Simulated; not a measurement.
# Magnetic state of Li2VSiO5 from several starts

A self-consistent run ends on one state, which hangs on the start. Several orders of Li2VSiO5 are therefore started and their energies compared.

Program: an electronic-structure code. Level of theory: PBEsol with U = 3.2 eV on V d; plane-wave spin-polarised DFT, collinear, default PAW files, self-consistent single point. Results are calculated unless marked as measured.

**1. The structure**

Symmetry: P4/nmm, No. 129, tetragonal system. The conventional cell has a = 6.355 Å, b = 6.355 Å, c = 4.449 Å, α = 90.00°, β = 90.00°, γ = 90.00°. Nearest to Li lie 6 O at 2.04 to 2.45 Å. Nearest to V lie 5 O at 1.62 to 1.95 Å. Nearest to Si lie 4 O at 1.63 Å. Nearest to O lie 1 Si at 1.63 Å and 1 V at 1.95 Å and 2 Li at 2.04 Å. Nearest to O lie 1 V at 1.62 Å and 4 Li at 2.45 Å. Farther neighbours and most contacts between anions are not listed.

**2. Run 1 (ferro ++)**

The first start has every moment pointing the same way.

Input file input.yaml:

```yaml
crystal:
  lattice:
    - [6.355, 0.0, 0.0]
    - [0.0, 6.355, 0.0]
    - [0.0, 0.0, 4.449]
  atoms:
    - { symbol: Li, position: [0.75, 0.75, 0.5] }
    - { symbol: Li, position: [0.75, 0.25, 0.5] }
    - { symbol: Li, position: [0.25, 0.25, 0.5] }
    - { symbol: Li, position: [0.25, 0.75, 0.5] }
    - { symbol: V, position: [0.5, 0.0, 0.0857], spin: 2.0 }
    - { symbol: V, position: [0.0, 0.5, 0.9143], spin: 2.0 }
    - { symbol: Si, position: [0.0, 0.0, 0.0] }
    - { symbol: Si, position: [0.5, 0.5, 0.0] }
    - { symbol: O, position: [0.7933, 0.0, 0.218] }
    - { symbol: O, position: [0.5, 0.2933, 0.218] }
    - { symbol: O, position: [0.2067, 0.0, 0.218] }
    - { symbol: O, position: [0.5, 0.7067, 0.218] }
    - { symbol: O, position: [0.2933, 0.5, 0.782] }
    - { symbol: O, position: [0.0, 0.2067, 0.782] }
    - { symbol: O, position: [0.7067, 0.5, 0.782] }
    - { symbol: O, position: [0.0, 0.7933, 0.782] }
    - { symbol: O, position: [0.5, 0.0, 0.7209] }
    - { symbol: O, position: [0.0, 0.5, 0.2791] }
magnetization:
  spin_polarized: true
kpoints:
  mp_grid: { grid: [4, 4, 6] }
hamiltonian:
  xc: pbesol
  hubbard: { sites: [{ species: V, l: d, u_eff: 3.2 }] }
scf:
  occupations: { method: fermi_dirac, width: 0.1 }
checkpoint:
  write: ground.run
  compress: false
  write_wavefunctions: false
  write_every: 100000
```

Command:

```
> dft run input.yaml --threads 32 --pin off --max-ram 143360MiB --backend cuda --events-out ev --progress --plain --runs-dir out
```

Numbers of over 12 decimals in the logs are rounded to 6 here.

The log of the run:

```text
Li: projections on atomic orbitals take those of the free atom 1s2 2s1, of charge +0.00 (hamiltonian.pseudopotentials.projection_atoms); the dataset's partial waves leave at most 8.9e-11 of an orbital's norm unspanned inside its sphere
V: projections on atomic orbitals take those of the free atom [Ne] 3s2 3p6 3d3 4s2, of charge +0.00 (hamiltonian.pseudopotentials.projection_atoms); the dataset's partial waves leave at most 5.8e-7 of an orbital's norm unspanned inside its sphere
Si: projections on atomic orbitals take those of the free atom [Ne] 3s2 3p2, of charge +0.00 (hamiltonian.pseudopotentials.projection_atoms); the dataset's partial waves leave at most 6.1e-8 of an orbital's norm unspanned inside its sphere
O: projections on atomic orbitals take those of the free atom [He] 2s2 2p4, of charge +0.00 (hamiltonian.pseudopotentials.projection_atoms); the dataset's partial waves leave at most 1.9e-8 of an orbital's norm unspanned inside its sphere
Engine: dft, aarch64-unknown-linux-gnu
Pseudopotentials: kind: paw
Pseudopotential: Li, paw, valence charge 3, recommended cutoff 420 eV (normal), Li.paw
Pseudopotential: V, paw, valence charge 13, recommended cutoff 420 eV (normal), V.paw
Pseudopotential: Si, paw, valence charge 4, recommended cutoff 420 eV (normal), Si.paw
Pseudopotential: O, paw, valence charge 6, recommended cutoff 420 eV (normal), O.paw
Functional definition: PBEsol
  exchange = pbesol_x
  correlation = pbesol_c
device memory: the entry about to start is reckoned to put 6.4 GiB on a device that reports 182.5 GiB free
GPU FFT provider: cuFFT
GPU libraries: cuBLAS 13.8.1, cuFFT 12.4.0, cuSOLVER 12.3.2
GPU matrix products: emulated (plane waves: as basis.precision tells), large ones in fixed point in workspaces of 1.00 GiB
Crystal: 18 atoms, lattice volume = 179.677 Å³
Basis set: ecut = 420 eV, 3499 PW (Γ)
Bands: 73, of which v1, the nominal top of the filled ones, is band 53 counted from 1 (52 counted from 0)
Symmetry: 16 space group operations
Space group: P4/nmm (ITA 129), of the structure as read, at distance tolerance 5.6e-5 Å
Magnetic group: BNS 129.411 (UNI 1071), of the structure as read, at distance tolerance 5.6e-5 Å
k-points: 24 of 96
Non-local potential: Li, projectors of the file, l = 0: 3, l = 1: 2, l = 2: 1
Non-local potential: V, projectors of the file, l = 0: 3, l = 1: 2, l = 2: 3, l = 3: 1
Non-local potential: Si, projectors of the file, l = 0: 2, l = 1: 2, l = 2: 2
Non-local potential: O, projectors of the file, l = 0: 2, l = 1: 2, l = 2: 1
PAW form: soft (Blöchl's): semilocal exchange-correlation on the pseudo side does not see the compensation charge
PAW frozen core: V, regenerated for the run's functional, and the local potential with it (the file was generated under x = pbe(κ = 0.804, μ = 0.219515), c = pbe(β = 0.066725))
PAW frozen core: Si, regenerated for the run's functional, and the local potential with it (the file was generated under x = pbe(κ = 0.804, μ = 0.219515), c = pbe(β = 0.066725))
PAW frozen core: O, regenerated for the run's functional, and the local potential with it (the file was generated under x = pbe(κ = 0.804, μ = 0.219515), c = pbe(β = 0.066725))
PAW one-centre angular grid: Li, 110 points (default); XC on 64 Gauss nodes
PAW one-centre angular grid: V, 590 points (default); XC on 64 Gauss nodes
PAW one-centre angular grid: Si, 110 points (default); XC on 64 Gauss nodes
PAW one-centre angular grid: O, 110 points (default); XC on 64 Gauss nodes
Initial density: superposition of atomic densities (chi_scale 0.1, normalization cell, long waves kept (reshape's long-wave potential 0.04 eV rms))
Starting moments: Σ|m| = 4 μB on 2 of 18 sites
Initial wavefunctions: pseudopotential atomic-orbital guess
GPU buffer pool allocated for 60750 grid points (all kernels)
GPU transforms: local potential and band sums: pruned to the plane-wave sphere, on 45×45×30
Functional: x = pbesol(κ = 0.804, μ = 0.123457), c = pbesol(β = 0.046)
SCF iter   1: F=—  HF=-13452.899376 eV  |F-HF|=—  |Δ(HF+E_count)|=         —  Δρ=6.92e-2 (↑6.63e-2 ↓6.92e-2)  dr2=3.83e1  dr2_m=9.89e-1  M=2.000 μB ∫|m|=4.727 μB  β_m=0.30  ethr=3.10e-3  ⟨swp⟩=5.9  Hψ=13606  notcnv=0  defer=71
preconditioner: auto → Resta (q_TF=auto, 2.499 Å⁻¹)  ε∞=4.5  [insulator: Δε(μ)=0.923 eV  Ē_g=13.358 eV  σ=0.100 eV  W_gap=0.98  n_scr=46 (ndim 8)  ℏωp=25.1 eV  f_vac=0.000  D(μ)=0.12/eV (n_scr^D=0)  ε∞_Penn≈4.5]
spin=Collinear: Resta preconditioning applied to the charge; magnetization (m = ρ↑ − ρ↓) channel mixes plain (no charge-response kernel on spin).
SCF iter   2: F=—  HF=-13448.824923 eV  |F-HF|=—  |Δ(HF+E_count)|=    4.07e0  Δρ=4.49e-2 (↑4.49e-2 ↓3.72e-2)  dr2=7.52e0  dr2_m=9.84e-1  M=2.000 μB ∫|m|=3.414 μB  β_m=0.30  ethr=3.10e-3  ⟨swp⟩=3.0  Hψ=7737  notcnv=0  defer=288
SCF iter   3: F=—  HF=-13448.238399 eV  |F-HF|=—  |Δ(HF+E_count)|=   5.87e-1  Δρ=2.51e-2 (↑2.51e-2 ↓2.48e-2)  dr2=2.41e0  dr2_m=4.71e-1  M=2.000 μB ∫|m|=3.449 μB  β_m=0.30  ethr=3.10e-3  ⟨swp⟩=2.0  Hψ=6071  notcnv=0  defer=288
SCF iter   4: F=—  HF=-13448.141384 eV  |F-HF|=—  |Δ(HF+E_count)|=   9.70e-2  Δρ=1.68e-2 (↑1.68e-2 ↓1.65e-2)  dr2=4.38e-1  dr2_m=2.79e-1  M=2.000 μB ∫|m|=3.311 μB  β_m=0.30  ethr=2.27e-3  ⟨swp⟩=2.7  Hψ=5711  notcnv=0  defer=288
SCF iter   5: F=—  HF=-13448.359131 eV  |F-HF|=—  |Δ(HF+E_count)|=   2.18e-1  Δρ=1.69e-2 (↑1.69e-2 ↓8.15e-3)  dr2=3.92e-1  dr2_m=2.15e-1  M=2.000 μB ∫|m|=3.067 μB  β_m=0.30  ethr=4.13e-4  ⟨swp⟩=2.1  Hψ=5602  notcnv=0  defer=288
SCF iter   6: F=—  HF=-13448.426270 eV  |F-HF|=—  |Δ(HF+E_count)|=   6.71e-2  Δρ=9.69e-3 (↑9.69e-3 ↓7.36e-3)  dr2=4.40e-2  dr2_m=1.14e-1  M=2.000 μB ∫|m|=3.017 μB  β_m=0.30  ethr=3.70e-4  ⟨swp⟩=2.0  Hψ=4236  notcnv=0  defer=286
SCF iter   7: F=—  HF=-13448.495848 eV  |F-HF|=—  |Δ(HF+E_count)|=   6.96e-2  Δρ=8.77e-3 (↑3.82e-3 ↓8.77e-3)  dr2=8.31e-2  dr2_m=5.86e-2  M=2.000 μB ∫|m|=2.984 μB  β_m=0.30  ethr=4.16e-5  ⟨swp⟩=2.0  Hψ=5726  notcnv=0  defer=286
SCF iter   8: F=—  HF=-13448.515966 eV  |F-HF|=—  |Δ(HF+E_count)|=   2.01e-2  Δρ=5.57e-3 (↑4.78e-3 ↓5.57e-3)  dr2=1.67e-3  dr2_m=4.38e-2  M=2.000 μB ∫|m|=2.890 μB  β_m=0.30  ethr=4.16e-5  ⟨swp⟩=2.2  Hψ=4799  notcnv=0  defer=288
Mixer restart at iter 8: flushing history
spin-set hold released at iteration 8 (site moments contracting): the magnetisation degrees of freedom join the quasi-Newton model from the next iteration; the mixer history was flushed
SCF iter   9: F=—  HF=-13448.536444 eV  |F-HF|=—  |Δ(HF+E_count)|=   2.05e-2  Δρ=4.39e-3 (↑4.39e-3 ↓4.17e-3)  dr2=6.02e-4  dr2_m=3.00e-2  M=2.000 μB ∫|m|=2.827 μB  β_m=0.61  ethr=1.57e-6  ⟨swp⟩=2.0  Hψ=4803  notcnv=0  defer=288
SCF iter  10: F=—  HF=-13448.575886 eV  |F-HF|=—  |Δ(HF+E_count)|=   3.94e-2  Δρ=3.36e-3 (↑1.43e-3 ↓3.36e-3)  dr2=4.20e-2  dr2_m=1.66e-3  M=2.000 μB ∫|m|=2.635 μB  β_m=0.51  ethr=5.68e-7  ⟨swp⟩=3.0  Hψ=6846  notcnv=0  defer=288
SCF iter  11: F=—  HF=-13448.570825 eV  |F-HF|=—  |Δ(HF+E_count)|=   5.06e-3  Δρ=8.83e-4 (↑8.83e-4 ↓7.23e-4)  dr2=1.36e-4  dr2_m=1.04e-3  M=2.000 μB ∫|m|=2.571 μB  β_m=0.75  ethr=5.68e-7  ⟨swp⟩=2.2  Hψ=7031  notcnv=0  defer=288
SCF iter  12: F=—  HF=-13448.571754 eV  |F-HF|=—  |Δ(HF+E_count)|=   9.29e-4  Δρ=3.71e-4 (↑2.07e-4 ↓3.71e-4)  dr2=2.32e-4  dr2_m=7.90e-5  M=2.000 μB ∫|m|=2.540 μB  β_m=0.71  ethr=1.28e-7  ⟨swp⟩=2.3  Hψ=5660  notcnv=0  defer=288
SCF iter  13: F=—  HF=-13448.571764 eV  |F-HF|=—  |Δ(HF+E_count)|=   9.21e-6  Δρ=1.07e-4 (↑1.07e-4 ↓6.76e-5)  dr2=2.01e-5  dr2_m=7.75e-6  M=2.000 μB ∫|m|=2.529 μB  β_m=0.67  ethr=1.28e-7  ⟨swp⟩=2.0  Hψ=5064  notcnv=0  defer=288
SCF iter  14: F=—  HF=-13448.571765 eV  |F-HF|=—  |Δ(HF+E_count)|=   1.10e-6  Δρ=2.72e-5 (↑2.72e-5 ↓2.08e-5)  dr2=6.15e-7  dr2_m=8.21e-7  M=2.000 μB ∫|m|=2.526 μB  β_m=0.84  ethr=1.90e-8  ⟨swp⟩=2.0  Hψ=4748  notcnv=0  defer=288
SCF iter  15: F=—  HF=-13448.571766 eV  |F-HF|=—  |Δ(HF+E_count)|=   8.28e-7  Δρ=6.82e-6 (↑6.61e-6 ↓6.82e-6)  dr2=1.44e-7  dr2_m=2.87e-8  M=2.000 μB ∫|m|=2.525 μB  β_m=0.76  ethr=5.80e-10  ⟨swp⟩=2.0  Hψ=5079  notcnv=0  defer=288
SCF iter  16: F=-13448.571766 eV  HF=-13448.571766 eV  |F-HF|=1.74e-9  |Δ(HF+E_count)|=   1.99e-8  Δρ=1.31e-6 (↑1.31e-6 ↓1.12e-6)  dr2=2.39e-9  dr2_m=1.75e-9  M=2.000 μB ∫|m|=2.525 μB  ethr=9.43e-11  ⟨swp⟩=2.3  Hψ=6272  notcnv=0
SCF 1 converged in 16 iterations: F = -13448.571766 eV  dr2 = 2.39e-9
  greatest PAW one-centre occupation: 1.000 electrons in one spin orbital (limit 2), on the Li atom at site 1 (counted from 0), in its partial waves of l = 0
SCF converged after 16 iterations
Magnetization: 2.0000 μB (54.0000 up, 52.0000 down)
Absolute magnetization: 2.5327 μB (∫|ρ↑−ρ↓|, with the PAW one-centre terms)
Spin contamination: 0.0196 ħ² per cell (⟨S²⟩ above its minimum at these occupations)
Per-site moments (μB) at R_I (Å): [(0.00114924, 0.842744), (0.00114924, 0.842744), (0.00114924, 0.842744), (0.00114924, 0.842744), (0.691798, 0.669486), (0.691798, 0.669486), (0.000446251, 0.673546), (0.000446251, 0.673546), (5.91479192999721e-5, 0.673546), (5.9147919300070795e-5, 0.673546), (5.914791929991513e-5, 0.673546), (5.914791930009032e-5, 0.673546), (5.914791929993276e-5, 0.673546), (5.9147919300046895e-5, 0.673546), (5.9147919299853446e-5, 0.673546), (5.9147919300159544e-5, 0.673546), (-0.071737, 0.669486), (-0.071737, 0.669486)]
Free energy (F): -13448.571766 eV
Harris-Foulkes:  -13448.571766 eV  (|F-HF|=1.74e-9)
Internal energy: -13448.571757 eV  (E = F + TS)
E sigma→0 (E₀):  -13448.571762 eV
Entropy (-TS):   -0.000008 eV (-0.000 meV/atom)
Fermi energy:    7.549458 eV
--- Per-component energies (eV) ---
  E_band       = -975.624523
  E_kinetic    = 2615.150902
  E_local      = -7323.561181  (includes V_loc(G=0)·N_el)
  E_nonlocal   = 306.179359
  E_hartree    = 2824.509433
  E_xc         = -1145.632938
  E_vxc        = -1421.598580  (∫ρ·V_xc dr)
  E_hubbard    = 5.284654  (on-site DFT+U / exact-exchange correction)
  E_vhub       = 0.187317  (the Hubbard potential's part of the band-sum identity)
  E_paw        = -4772.857274  (= ΣΔE_a)
  E_vpaw       = -801.026536  (= ΣTr[D̂ρ^β])
  E_aug_tail   = 0.025722  (compensation charges beyond the density's cutoff)
  E_ewald      = -5958.385792
  E_core_change = 0.715359  (= ΣΔE_core)
  E_smearing   = -0.000008  (= −TS)
  E_closure    = -0.000000  (closes the sum)
  Σ components = -13448.571766   (vs F -13448.571766, Δ=0.00e0)
Occupation matrices written to <dir>
```

Elapsed: 2.1 s, on 1 × NVIDIA GB200 with 32 threads of Arm Neoverse V2, shared host; peak memory 1.1 GiB; 7.7 s of CPU time.

Site moment by atom:

| atom | site moment (μB) |
| --- | --- |
| Li1 | 0.001 |
| Li2 | 0.001 |
| Li3 | 0.001 |
| Li4 | 0.001 |
| V5 | 0.692 |
| V6 | 0.692 |
| Si7 | 0.000 |
| Si8 | 0.000 |
| O9 | 0.000 |
| O10 | 0.000 |
| O11 | 0.000 |
| O12 | 0.000 |
| O13 | 0.000 |
| O14 | 0.000 |
| O15 | 0.000 |
| O16 | 0.000 |
| O17 | -0.072 |
| O18 | -0.072 |

The run ends ferromagnetic, with moments up to 0.692 μB.

**3. Run 2 (antiferro +−)**

Opposed moments come next; the k mesh has the same density, so that energies compare.

The shells start from the occupation matrices of the lowest run so far, in the hope that the orders share one orbital state.

Changes to input.yaml since step 2:

```diff
@@ -11,3 +11,3 @@
     - { symbol: V, position: [0.5, 0.0, 0.0857], spin: 2.0 }
-    - { symbol: V, position: [0.0, 0.5, 0.9143], spin: 2.0 }
+    - { symbol: V, position: [0.0, 0.5, 0.9143], spin: -2.0 }
     - { symbol: Si, position: [0.0, 0.0, 0.0] }
@@ -30,5 +30,38 @@
   xc: pbesol
-  hubbard: { sites: [{ species: V, l: d, u_eff: 3.2 }] }
+  hubbard:
+    occupation_matrices:
+      a4_more:
+        matrix:
+          - [0.3555, 0.0, 0.0, 0.0, 0.0]
+          - [0.0, 0.2607, 0.0, 0.0, 0.0]
+          - [0.0, 0.0, 0.2607, 0.0, 0.0]
+          - [0.0, 0.0, 0.0, 0.2801, 0.0]
+          - [0.0, 0.0, 0.0, 0.0, 0.9932]
+      a4_less:
+        matrix:
+          - [0.3126, 0.0, 0.0, 0.0, 0.0]
+          - [0.0, 0.2172, 0.0, 0.0, 0.0]
+          - [0.0, 0.0, 0.2172, 0.0, 0.0]
+          - [0.0, 0.0, 0.0, 0.2553, 0.0]
+          - [0.0, 0.0, 0.0, 0.0, 0.092]
+      a5_more:
+        matrix:
+          - [0.3555, 0.0, 0.0, 0.0, 0.0]
+          - [0.0, 0.2607, 0.0, 0.0, 0.0]
+          - [0.0, 0.0, 0.2607, 0.0, 0.0]
+          - [0.0, 0.0, 0.0, 0.2801, 0.0]
+          - [0.0, 0.0, 0.0, 0.0, 0.9932]
+      a5_less:
+        matrix:
+          - [0.3126, 0.0, 0.0, 0.0, 0.0]
+          - [0.0, 0.2172, 0.0, 0.0, 0.0]
+          - [0.0, 0.0, 0.2172, 0.0, 0.0]
+          - [0.0, 0.0, 0.0, 0.2553, 0.0]
+          - [0.0, 0.0, 0.0, 0.0, 0.092]
+    sites:
+      - { site: 4, l: d, u_eff: 3.2, starting_ns: [{ spin: up, occupation_matrix: a4_more }, { spin: down, occupation_matrix: a4_less }] }
+      - { site: 5, l: d, u_eff: 3.2, starting_ns: [{ spin: up, occupation_matrix: a5_less }, { spin: down, occupation_matrix: a5_more }] }
 scf:
   occupations: { method: fermi_dirac, width: 0.1 }
+  lower_state_search: "off"
 checkpoint:
```

The log of the run:

```text
[...]
GPU FFT provider: cuFFT
GPU libraries: cuBLAS 13.8.1, cuFFT 12.4.0, cuSOLVER 12.3.2
[...]
Crystal: 18 atoms, lattice volume = 179.677 Å³
Basis set: ecut = 420 eV, 3499 PW (Γ)
Bands: 73, of which v1, the nominal top of the filled ones, is band 53 counted from 1 (52 counted from 0)
Symmetry: 8 space group operations
[...]
k-points: 24 of 96 (time reversal used)
[...]
Starting moments: Σ|m| = 4 μB on 2 of 18 sites
Starting magnetic order: antiferromagnet; an inversion exchanges its spin sublattices: spin-degenerate at every k-point
[...]
GPU buffer pool allocated for 60750 grid points (all kernels)
[...]
SCF iter   1: F=—  HF=-13453.766511 eV  |F-HF|=—  |Δ(HF+E_count)|=         —  Δρ=6.52e-2 (↑6.52e-2 ↓6.52e-2)  dr2=3.35e1  dr2_m=1.20e0  M=-0.000 μB ∫|m|=3.579 μB  β_m=0.30  ethr=3.10e-3  ⟨swp⟩=5.7  Hψ=13583  notcnv=0  defer=86
[...]
SCF iter  15: F=-13448.571172 eV  HF=-13448.571172 eV  |F-HF|=2.56e-9  |Δ(HF+E_count)|=   1.53e-8  Δρ=8.26e-7 (↑8.26e-7 ↓6.34e-7)  dr2=3.65e-9  dr2_m=2.18e-10  M=-0.000 μB ∫|m|=2.523 μB  ethr=1.94e-11  ⟨swp⟩=1.0  Hψ=8622  notcnv=0
SCF 1 converged in 15 iterations: F = -13448.571172 eV  dr2 = 3.65e-9
[...]
SCF converged after 15 iterations
Magnetization: -0.0000 μB (53.0000 up, 53.0000 down)
Absolute magnetization: 2.5310 μB (∫|ρ↑−ρ↓|, with the PAW one-centre terms)
[...]
Per-site moments (μB) at R_I (Å): [(2.6405203811507585e-10, 0.842744), (2.6405184796280486e-10, 0.842744), (2.640519851556297e-10, 0.842744), (2.6405223736499593e-10, 0.842744), (0.690723, 0.669486), (-0.690724, 0.669486), (-4.19778512933287e-9, 0.673546), (-4.197785231921265e-9, 0.673546), (-0.000124907, 0.673546), (-0.000124907, 0.673546), (-0.000124907, 0.673546), (-0.000124907, 0.673546), (0.000124908, 0.673546), (0.000124908, 0.673546), (0.000124908, 0.673546), (0.000124908, 0.673546), (-0.072653, 0.669486), (0.072654, 0.669486)]
Free energy (F): -13448.571172 eV
[...]
Internal energy: -13448.571164 eV  (E = F + TS)
E sigma→0 (E₀):  -13448.571168 eV
Entropy (-TS):   -0.000008 eV (-0.000 meV/atom)
Fermi energy:    7.556466 eV
[...]
--- Specified on-site occupations, and those of the state reported ---
  electrons in the specified blocks: 6.4890 specified, 6.4890 found
  site 4 (l=d) ↑: largest change of an orbital's occupation 0.0003; electrons 2.1502 specified, 2.1495 found; spectral distance 0.0005
  site 5 (l=d) ↓: largest change of an orbital's occupation 0.0003; electrons 2.1502 specified, 2.1495 found; spectral distance 0.0005
[...]
Occupation matrices written to <dir>
```

Run time: 1.9 s. Hardware: 1 × NVIDIA GB200 with 32 threads; peak memory 1.1 GiB.

Site moment by atom:

| atom | site moment (μB) |
| --- | --- |
| Li1 | 0.000 |
| Li2 | 0.000 |
| Li3 | 0.000 |
| Li4 | 0.000 |
| V5 | 0.691 |
| V6 | -0.691 |
| Si7 | 0.000 |
| Si8 | 0.000 |
| O9 | 0.000 |
| O10 | 0.000 |
| O11 | 0.000 |
| O12 | 0.000 |
| O13 | 0.000 |
| O14 | 0.000 |
| O15 | 0.000 |
| O16 | 0.000 |
| O17 | -0.073 |
| O18 | 0.073 |

The run ends antiferromagnetic, with moments up to 0.691 μB.

(Continued in part 2 of 3.)

[Logs and program files are shortened in this print: banners, set-up blocks, solver, clock and traceback lines can be left out without a mark of their own.]

[Logs are printed without paths, hosts, clocks, repeated set-up lines and the standing remarks that a program may print on its own settings, such as how far it seeks lower states.]

[Hosts, paths, dates, database ids (printed as entryN), source tags and the programs' standing remarks are cut or masked in the printed files.]

[Where a cell is said to come from a database of computed structures, the database is the Materials Project.]
